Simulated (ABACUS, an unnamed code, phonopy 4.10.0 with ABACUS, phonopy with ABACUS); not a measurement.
# AgBr (F-43m): what a setting does to phonons from forces

Aim: how the phonons of AgBr (F-43m) from displaced cells move with one setting.

Main program and level: ABACUS 3.10.1; DFT LDA, scalar-relativistic, plane waves, PseudoDojo norm-conserving pseudopotentials (first level).

### 1. Set-up

It takes space group F-43m (No. 216, cubic). The conventional cell has a = 6.240 Å, b = 6.240 Å, c = 6.240 Å, α = 90.00°, β = 90.00°, γ = 90.00°. Nearest to Ag lie 4 Br at 2.70 Å. Nearest to Br lie 4 Ag at 2.70 Å. Farther neighbours and most contacts between anions are not listed.

### 2. A first look

A cheap run with smearing and empty bands tells whether the crystal has a gap, which sets the smearing width and the k meshes later on.

This step: DFT LDA, scalar-relativistic, plane waves, PAW; PAW set soft_1 (unnamed code).

input.yaml

```yaml
crystal:
  lattice:
    - [-3.11989634, 0.0, 3.11989634]
    - [0.0, 3.11989634, 3.11989634]
    - [-3.11989634, 3.11989634, 0.0]
  atoms:
    - { symbol: Ag, position: [0.0, 0.0, 0.0] }
    - { symbol: Br, position: [0.75, 0.75, 0.75] }
kpoints:
  mp_grid: { grid: [6, 6, 6] }
hamiltonian:
  xc: lda
  pseudopotentials: { kind: paw, paw: { folder: soft_1 }, xc_functional: pbe }
scf:
  occupations: { method: gaussian, width: 0.1 }
output:
  forces: true
  stress: true
  eigenvalues: true
```

Started as:

```
dft run input.yaml --threads 2 --pin off --max-ram 5120MiB --backend cpu --events-out ev --progress --plain --runs-dir out
```

Numbers of over 12 decimals in the logs are rounded to 6 here.

Log:

```text
Engine: dft, x86_64-unknown-linux-gnu
Pseudopotentials: kind: paw
Pseudopotential: Ag, paw, valence charge 19, recommended cutoff 420 eV (normal), soft_1/Ag.paw
Pseudopotential: Br, paw, valence charge 7, recommended cutoff 420 eV (normal), soft_1/Br.paw
Functional definition: SPW92
  exchange = slater_x
  correlation = pw_c
Crystal: 2 atoms, lattice volume = 60.737 Å³
Basis set: ecut = 420 eV, 1243 PW (Γ)
Bands: 17, of which v1, the nominal top of the filled ones, is band 13 counted from 1 (12 counted from 0)
Symmetry: 24 space group operations
Space group: F-43m (ITA 216), of the structure as read, at distance tolerance 3.9e-5 Å
k-points: 16 of 216 (time reversal used)
Non-local potential: Ag, projectors of the file, l = 0: 3, l = 1: 2, l = 2: 2, l = 3: 1
Non-local potential: Br, projectors of the file, l = 0: 2, l = 1: 2, l = 2: 2
[...]
E_ewald      = -2415.145881
  E_core_change = 0.931319  (= ΣΔE_core)
  E_smearing   = -0.000000  (= −TS)
  E_closure    = 0.000000  (closes the sum)
  Σ components = -10152.397134   (vs F -10152.397134, Δ=0.00e0)
--- Forces (eV/Å), atoms counted from 1 ---
  atom   1  Ag    -0.00000000     0.00000000    -0.00000000
  atom   2  Br    -0.00000000    -0.00000000     0.00000000
  max |Σ_I F_I| component: 1.34e-16 eV/Å
--- Stress (GPa, compression-positive) ---
       -3.529367      -0.000000       0.000000
       -0.000000      -3.529367       0.000000
        0.000000       0.000000      -3.529367
  P = ⅓ Tr σ = -3.5294 GPa (-35.294 kbar)
--- Band table (eV; the first three rows and the last of 16) ---
  k-point 0: bands = [... 9 lower, 2.1632, 4.6141, 4.6141, 4.6141, 5.4011, 11.6795, 11.6795, 11.6795]
  k-point 1: bands = [... 9 lower, 2.1582, 3.7695, 4.4655, 4.4655, 6.3493, 11.0729, 11.9233, 11.9233]
  k-point 2: bands = [... 9 lower, 2.1790, 2.7677, 4.1576, 4.1576, 7.3523, 10.8756, 12.1279, 12.1279]
  k-point 15: bands = [... 9 lower, 2.3596, 2.3887, 2.8327, 3.3304, 9.5788, 9.6208, 12.4170, 12.5983]
[key lines of the parts left out:]
SCF converged after 8 iterations
Free energy (F): -10152.397134 eV
Fermi energy:    5.014399 eV
```

Wall time 1.8 s (2 threads of Intel Xeon Platinum 8488C (Sapphire Rapids), shared host); peak memory 0.36 GiB; 2.3 s of CPU time.

Worked out from the results:

```
pressure          : -3.529 GPa
volume per atom   : 30.37 Å³
gap on the k-mesh : 0.7870 eV
```

A gap of 0.79 eV opens on this mesh, so the crystal is taken as an insulator; the start stands at -3.5 GPa.

### 3. Relaxing the cell, ABACUS LDA

A level has its own equilibrium cell, which is sought here. Plane waves with PseudoDojo NC potentials: the basis doesn't move with the atoms and converges with the cutoff.

This step: DFT LDA, scalar-relativistic, plane waves, PseudoDojo norm-conserving pseudopotentials (ABACUS 3.10.1).

relax.py

```python
import os
import numpy as np
from ase.io import read, write
import re
import subprocess
from ase.calculators.calculator import Calculator, all_changes
from ase.data import atomic_masses, atomic_numbers
from ase.units import Bohr, GPa
from ase.constraints import FixSymmetry
from ase.optimize import BFGS
from ase.filters import FrechetCellFilter

INPUT = """INPUT_PARAMETERS
calculation scf
basis_type pw
dft_functional lda
ecutwfc 90.0
pseudo_dir ../pseudo
smearing_method gauss
smearing_sigma 0.002
scf_thr 1e-10
scf_nmax 200
mixing_type broyden
mixing_beta 0.5
symmetry 1
cal_force 1
cal_stress 1
"""
KPT = "K_POINTS\n0\nGamma\n6 6 6 0 0 0\n"


class Abacus(Calculator):
    implemented_properties = ['energy', 'free_energy', 'forces', 'stress']

    def calculate(self, atoms=None, properties=None, system_changes=all_changes):
        super().calculate(atoms, properties, system_changes)
        a, d = self.atoms, self.directory
        elements = list(dict.fromkeys(a.symbols))
        stru = 'ATOMIC_SPECIES\n' + ''.join(f'{e} {atomic_masses[atomic_numbers[e]]:.4f} {e}.upf\n' for e in elements)
        stru += f'\nLATTICE_CONSTANT\n{1 / Bohr:.10f}\n\nLATTICE_VECTORS\n' + ''.join('%.10f %.10f %.10f\n' % tuple(v) for v in a.cell)
        stru += '\nATOMIC_POSITIONS\nDirect\n'
        for e in elements:
            x = a.get_scaled_positions(wrap=False)[a.symbols == e]
            stru += f'\n{e}\n0.0\n{len(x)}\n' + ''.join('%.10f %.10f %.10f 1 1 1\n' % tuple(v) for v in x)
        os.makedirs(d, exist_ok=True)
        for name, text in (('INPUT', INPUT), ('KPT', KPT), ('STRU', stru)):
            open(f'{d}/{name}', 'w').write(text)
        subprocess.run('abacus > abacus.out', shell=True, cwd=d, check=True)
        log = open(f'{d}/OUT.ABACUS/running_scf.log').read()
        if 'convergence has not been achieved' in log:
            raise RuntimeError('SCF not converged')
        rows = lambda head, n, k: np.array([l.split()[-3:] for l in log.split(head)[-1].split('\n') if len(l.split()) == k and re.search(r'\d\.\d', l)][:n], float)
        self.results['energy'] = self.results['free_energy'] = float(re.findall(r'!FINAL_ETOT_IS\s+(\S+)', log)[-1])
        self.results['forces'] = rows('TOTAL-FORCE (eV/Angstrom)', len(a), 4)
        if 'TOTAL-STRESS' in log:
            self.results['stress'] = -rows('TOTAL-STRESS (KBAR)', 3, 3).flat[[0, 4, 8, 5, 2, 1]] * 0.1 * GPa


def calculator(label):
    return Abacus(directory=label)

atoms = read('POSCAR')
atoms.set_constraint(FixSymmetry(atoms, symprec=1e-3))
atoms.calc = calculator('relax')
opt = BFGS(FrechetCellFilter(atoms), trajectory='relax.traj')
if not opt.run(fmax=0.002, steps=80):
    raise RuntimeError('relaxation not converged')
print('cell', atoms.cell.cellpar().round(4), 'volume per atom', round(atoms.get_volume() / len(atoms), 4))
```

POSCAR

```
Ag Br
 1.0000000000000000
    -3.1198963399999999    0.0000000000000000    3.1198963399999999
     0.0000000000000000    3.1198963399999999    3.1198963399999999
    -3.1198963399999999    3.1198963399999999    0.0000000000000000
 Ag  Br 
   1   1
Direct
 -0.0000000000000000  0.0000000000000000 -0.0000000000000000
  0.7500000000000000  0.7500000000000000  0.7500000000000000
```

Started as:

```
OMP_NUM_THREADS=2 python relax.py
```

Log:

```text
Info: Local MPI proc number: 1,OpenMP thread number: 2,Total thread number: 2,Local thread limit: 192
Info: Local MPI proc number: 1,OpenMP thread number: 2,Total thread number: 2,Local thread limit: 192
Info: Local MPI proc number: 1,OpenMP thread number: 2,Total thread number: 2,Local thread limit: 192
```

The run was cut off at its time limit.

No relaxed cell came of it, so the runs below take the starting cell.

### 4. Forces on displaced atoms, k mesh 2×2×2

At the zone centre all cells move alike, so single atoms of the unit cell are moved, by 0.02 Å along the few directions that symmetry leaves unlike. No relaxation ended before, so this is the starting cell.

forces.py, as its differences from relax.py of step 3:

```diff
@@ -8,5 +8,3 @@
 from ase.units import Bohr, GPa
-from ase.constraints import FixSymmetry
-from ase.optimize import BFGS
-from ase.filters import FrechetCellFilter
+from glob import glob
 
@@ -16,3 +14,3 @@
 dft_functional lda
-ecutwfc 90.0
+ecutwfc 78.0
 pseudo_dir ../pseudo
@@ -26,5 +24,5 @@
 cal_force 1
-cal_stress 1
+cal_stress 0
 """
-KPT = "K_POINTS\n0\nGamma\n6 6 6 0 0 0\n"
+KPT = "K_POINTS\n0\nGamma\n2 2 2 0 0 0\n"
 
@@ -61,8 +59,8 @@
 
-atoms = read('POSCAR')
-atoms.set_constraint(FixSymmetry(atoms, symprec=1e-3))
-atoms.calc = calculator('relax')
-opt = BFGS(FrechetCellFilter(atoms), trajectory='relax.traj')
-if not opt.run(fmax=0.002, steps=80):
-    raise RuntimeError('relaxation not converged')
-print('cell', atoms.cell.cellpar().round(4), 'volume per atom', round(atoms.get_volume() / len(atoms), 4))
+forces = []
+for name in sorted(glob('POSCAR-*')):
+    atoms = read(name, format='vasp')
+    atoms.calc = calculator(name.replace('POSCAR', 'disp'))
+    forces.append(atoms.get_forces())
+    print(name, 'energy', round(atoms.get_potential_energy(), 6), 'eV  largest force', round(float(abs(forces[-1]).max()), 5), 'eV/A', flush=True)
+np.save('forces.npy', np.array(forces))
```

POSCAR is that of step 3.

displace.py

```python
import phonopy
from phonopy.interface.calculator import read_crystal_structure, write_supercells_with_displacements

cell, info = read_crystal_structure('POSCAR', interface_mode='vasp')
ph = phonopy.Phonopy(cell, supercell_matrix=[1, 1, 1], primitive_matrix='P')
ph.generate_displacements(distance=0.02)
write_supercells_with_displacements('vasp', ph.supercell, ph.supercells_with_displacements)
ph.save('phonopy_disp.yaml')
print(len(ph.supercells_with_displacements), 'displaced supercells of', len(ph.supercell), 'atoms')
```

Started as:

```
python displace.py
OMP_NUM_THREADS=2 python forces.py
```

Log:

```text
Info: Local MPI proc number: 1,OpenMP thread number: 2,Total thread number: 2,Local thread limit: 192
POSCAR-001 energy -4646.485205 eV  largest force 0.01986 eV/A
Info: Local MPI proc number: 1,OpenMP thread number: 2,Total thread number: 2,Local thread limit: 192
POSCAR-002 energy -4646.485222 eV  largest force 0.01987 eV/A
```

Worked out from the results:

```
net force left over, by displaced cell : 0, 0 eV/Å
```

The largest force component is 0.020 eV/Å.

### 5. From forces to phonons, k mesh 2×2×2

Forces over shifts give the constants, symmetry fills in the rest, and the drift of the forces is removed so that the acoustic modes vanish at Γ.

phonons.py

```python
import numpy as np
import phonopy

ph = phonopy.load('phonopy_disp.yaml', produce_fc=False, is_nac=False)
f = np.load('forces.npy')
ph.forces = f - f.mean(axis=1, keepdims=True)
ph.produce_force_constants()
ph.symmetrize_force_constants()
ph.run_qpoints([[0, 0, 0]])
print('THz', np.round(ph.qpoints.frequencies[0], 3))
ph.set_irreps([0, 0, 0], degeneracy_tolerance=0.05)
ph.show_irreps()
```

Started as:

```
python phonons.py
```

Log:

```text
THz [-0.     0.     0.     2.735  2.735  2.735]

-------------------------------
  Irreducible representations
-------------------------------
q-point: [0. 0. 0.]
Point group: -43m
Point group at q-point: -43m

Original rotation matrices:

     1         2         3         4         5         6
 --------  --------  --------  --------  --------  --------
  1  0  0  -1 -1 -1   0  1  0   0  0  1   0  0  1   1  0  0
  0  1  0   0  0  1   1  0  0  -1 -1 -1  -1 -1 -1   0  1  0
  0  0  1   1  0  0  -1 -1 -1   0  1  0   1  0  0  -1 -1 -1

     7         8         9        10        11        12
 --------  --------  --------  --------  --------  --------
 -1 -1 -1   0  1  0   0  0  1   1  0  0  -1 -1 -1   0  1  0
  0  0  1   1  0  0   0  1  0   0  0  1   1  0  0  -1 -1 -1
  0  1  0   0  0  1  -1 -1 -1   0  1  0   0  0  1   1  0  0

    13        14        15        16        17        18
 --------  --------  --------  --------  --------  --------
  1  0  0  -1 -1 -1   0  1  0   0  0  1  -1 -1 -1   0  1  0
 -1 -1 -1   0  1  0   0  0  1   1  0  0   0  1  0   0  0  1
  0  1  0   0  0  1   1  0  0  -1 -1 -1   1  0  0  -1 -1 -1

    19        20        21        22        23        24
 --------  --------  --------  --------  --------  --------
  0  0  1   1  0  0   0  1  0   0  0  1   1  0  0  -1 -1 -1
  1  0  0  -1 -1 -1  -1 -1 -1   0  1  0   0  0  1   1  0  0
  0  1  0   0  0  1   0  0  1   1  0  0  -1 -1 -1   0  1  0

Transformation matrix:

-0.500  0.000 -0.500
 0.000  0.500  0.500
 0.500  0.500  0.000

Rotation matrices after transformation matrix:

     E        S4        C2        S4        C2        sgd
 --------  --------  --------  --------  --------  --------
  1  0  0   0  1  0  -1  0  0   0 -1  0   1  0  0   0  1  0
  0  1  0  -1  0  0   0 -1  0   1  0  0   0 -1  0   1  0  0
  0  0  1   0  0 -1   0  0  1   0  0 -1   0  0 -1   0  0  1

    C2        sgd       C3        sgd       C3        S4
 --------  --------  --------  --------  --------  --------
 -1  0  0   0 -1  0   0  0  1   0  0 -1   0  0  1   0  0 -1
  0  1  0  -1  0  0   1  0  0   0  1  0  -1  0  0   0 -1  0
  0  0 -1   0  0  1   0  1  0  -1  0  0   0 -1  0   1  0  0

    C3        sgd       C3        S4        C3        S4
 --------  --------  --------  --------  --------  --------
  0  0 -1   0  0  1   0  0 -1   0  0  1   0  1  0  -1  0  0
  1  0  0   0  1  0  -1  0  0   0 -1  0   0  0  1   0  0 -1
  0 -1  0   1  0  0   0  1  0  -1  0  0   1  0  0   0  1  0

    C3        sgd       C3        sgd       C3        S4
 --------  --------  --------  --------  --------  --------
  0 -1  0   1  0  0   0 -1  0   1  0  0   0  1  0  -1  0  0
  0  0  1   0  0 -1   0  0 -1   0  0  1   0  0 -1   0  0  1
 -1  0  0   0 -1  0   1  0  0   0  1  0  -1  0  0   0 -1  0

Character table:

  1 (  -0.000): T2
    ( 3,   0.0) ( 1, 180.0) ( 1, 180.0) ( 1, 180.0) ( 1, 180.0) ( 1,   0.0)
    ( 1, 180.0) ( 1,   0.0) ( 0,   0.0) ( 1,   0.0) ( 0,   0.0) ( 1, 180.0)
    ( 0,   0.0) ( 1,   0.0) ( 0,   0.0) ( 1, 180.0) ( 0,   0.0) ( 1, 180.0)
    ( 0,   0.0) ( 1,   0.0) ( 0,   0.0) ( 1,   0.0) ( 0,   0.0) ( 1, 180.0)

  4 (   2.735): T2
    ( 3,   0.0) ( 1, 180.0) ( 1, 180.0) ( 1, 180.0) ( 1, 180.0) ( 1,   0.0)
    ( 1, 180.0) ( 1,   0.0) ( 0,   0.0) ( 1,   0.0) ( 0,   0.0) ( 1, 180.0)
    ( 0,   0.0) ( 1,   0.0) ( 0,   0.0) ( 1, 180.0) ( 0,   0.0) ( 1, 180.0)
    ( 0,   0.0) ( 1,   0.0) ( 0,   0.0) ( 1,   0.0) ( 0,   0.0) ( 1, 180.0)
```

Numbers from this step:

| Quantity | Value |
| --- | --- |
| highest optical zone-centre mode (no LO-TO term) | 91.22 cm⁻¹ |
| lowest optical zone-centre mode | 91.22 cm⁻¹ |

No LO-TO term; unit eigenvectors of the mass-weighted matrix. Modes at Γ, with each element's share of the kinetic energy:

```csv
mode,frequency (cm⁻¹),symmetry,Ag %,Br %
1,0.0,T2,57,43
2,0.0,T2,57,43
3,0.0,T2,57,43
4,91.2,T2,43,57
5,91.2,T2,43,57
6,91.2,T2,43,57
```

Displacements in mode 4 (91.2 cm⁻¹), the largest set to 1:
```
Ag1  0.00  0.00 -0.74
Br2  0.00  0.00  1.00
```

The lowest optical mode at Γ lies at 91 cm⁻¹.

### 6. Forces on displaced atoms, k mesh 3×3×3

Forces are sums over the zone, so the k mesh is scanned at a fixed cell. No relaxation ended before, so this is the starting cell.

forces.py, as its differences from that of step 4:

```diff
@@ -26,3 +26,3 @@
 """
-KPT = "K_POINTS\n0\nGamma\n2 2 2 0 0 0\n"
+KPT = "K_POINTS\n0\nGamma\n3 3 3 0 0 0\n"
```

POSCAR is that of step 4.

displace.py is that of step 4.

Started as:

```
python displace.py
OMP_NUM_THREADS=2 python forces.py
```

Log:

```text
Info: Local MPI proc number: 1,OpenMP thread number: 2,Total thread number: 2,Local thread limit: 192
POSCAR-001 energy -4646.883094 eV  largest force 0.02055 eV/A
Info: Local MPI proc number: 1,OpenMP thread number: 2,Total thread number: 2,Local thread limit: 192
POSCAR-002 energy -4646.883119 eV  largest force 0.02057 eV/A
```

The largest force component is 0.021 eV/Å.

### 7. From forces to phonons, k mesh 3×3×3

phonons.py is that of step 5.

Started as:

```
python phonons.py
```

Log:

```text
THz [-0.    -0.     0.     2.782  2.782  2.782]

-------------------------------
  Irreducible representations
-------------------------------
q-point: [0. 0. 0.]
Point group: -43m
Point group at q-point: -43m

Original rotation matrices:

     1         2         3         4         5         6
 --------  --------  --------  --------  --------  --------
  1  0  0  -1 -1 -1   0  1  0   0  0  1   0  0  1   1  0  0
  0  1  0   0  0  1   1  0  0  -1 -1 -1  -1 -1 -1   0  1  0
  0  0  1   1  0  0  -1 -1 -1   0  1  0   1  0  0  -1 -1 -1

     7         8         9        10        11        12
 --------  --------  --------  --------  --------  --------
[...]
13        14        15        16        17        18
 --------  --------  --------  --------  --------  --------
[...]
19        20        21        22        23        24
[...]
Transformation matrix:

-0.500  0.000 -0.500
 0.000  0.500  0.500
 0.500  0.500  0.000

Rotation matrices after transformation matrix:

     E        S4        C2        S4        C2        sgd
[...]
C2        sgd       C3        sgd       C3        S4
[...]
C3        sgd       C3        S4        C3        S4
 --------  --------  --------  --------  --------  --------
[...]
C3        sgd       C3        sgd       C3        S4
 --------  --------  --------  --------  --------  --------
[...]
0  0  1   0  0 -1   0  0 -1   0  0  1   0  0 -1   0  0  1
 -1  0  0   0 -1  0   1  0  0   0  1  0  -1  0  0   0 -1  0

Character table:

  1 (  -0.000): T2
    ( 3,   0.0) ( 1, 180.0) ( 1, 180.0) ( 1, 180.0) ( 1, 180.0) ( 1,   0.0)
    ( 1, 180.0) ( 1,   0.0) ( 0,   0.0) ( 1,   0.0) ( 0,   0.0) ( 1, 180.0)
    ( 0,   0.0) ( 1,   0.0) ( 0,   0.0) ( 1, 180.0) ( 0,   0.0) ( 1, 180.0)
[...]
4 (   2.782): T2
[...]
( 0,   0.0) ( 1,   0.0) ( 0,   0.0) ( 1, 180.0) ( 0,   0.0) ( 1, 180.0)
    ( 0,   0.0) ( 1,   0.0) ( 0,   0.0) ( 1,   0.0) ( 0,   0.0) ( 1, 180.0)
```

The highest optical mode goes from 91.2 cm⁻¹ in the first run to 92.8 cm⁻¹ in the same cell.

### 8. Side by side: ABACUS LDA PseudoDojo 78, k 2x2x2 and ABACUS LDA PseudoDojo 78, k 3x3x3

Modes are matched by rank at each shared wavevector, so modes of unlike symmetry can be paired where their order differs.

Worked out from the results:

| Quantity | Value |
| --- | --- |
| root-mean-square difference | 1.58 cm⁻¹ |
| largest difference | 1.58 cm⁻¹ |

Mode numbers are those of the first run; the acoustic modes at Γ are left out. Frequencies side by side, by row:

```csv
q (reciprocal lattice),mode,"ABACUS LDA PseudoDojo 78, k 2x2x2 (cm⁻¹)","ABACUS LDA PseudoDojo 78, k 3x3x3 (cm⁻¹)"
0 0 0,4,91.22,92.8
0 0 0,5,91.22,92.8
0 0 0,6,91.22,92.8
```

The largest difference on the solved modes is 1.58 cm⁻¹, 1.7 % of the first level's highest frequency.

### 9. Forces on displaced atoms, k mesh 4×4×4

No relaxation ended before, so this is the starting cell.

forces.py, as its differences from that of step 6:

```diff
@@ -26,3 +26,3 @@
 """
-KPT = "K_POINTS\n0\nGamma\n3 3 3 0 0 0\n"
+KPT = "K_POINTS\n0\nGamma\n4 4 4 0 0 0\n"
```

POSCAR is that of step 6.

displace.py is that of step 6.

Started as:

```
python displace.py
OMP_NUM_THREADS=2 python forces.py
```

Log:

```text
Info: Local MPI proc number: 1,OpenMP thread number: 2,Total thread number: 2,Local thread limit: 192
POSCAR-001 energy -4646.939989 eV  largest force 0.02114 eV/A
Info: Local MPI proc number: 1,OpenMP thread number: 2,Total thread number: 2,Local thread limit: 192
POSCAR-002 energy -4646.940017 eV  largest force 0.02115 eV/A
```

The largest force component is 0.021 eV/Å.

[end of part 1 of 2]

[Host names and launcher messages were left out of these logs when they were recorded.]

[Logs are printed without paths, hosts, clocks, repeated set-up lines and the standing remarks that a program may print on its own settings, such as how far it seeks lower states.]

[Hosts, paths, dates, database ids (printed as entryN), source tags and the programs' standing remarks are cut or masked in the printed files.]
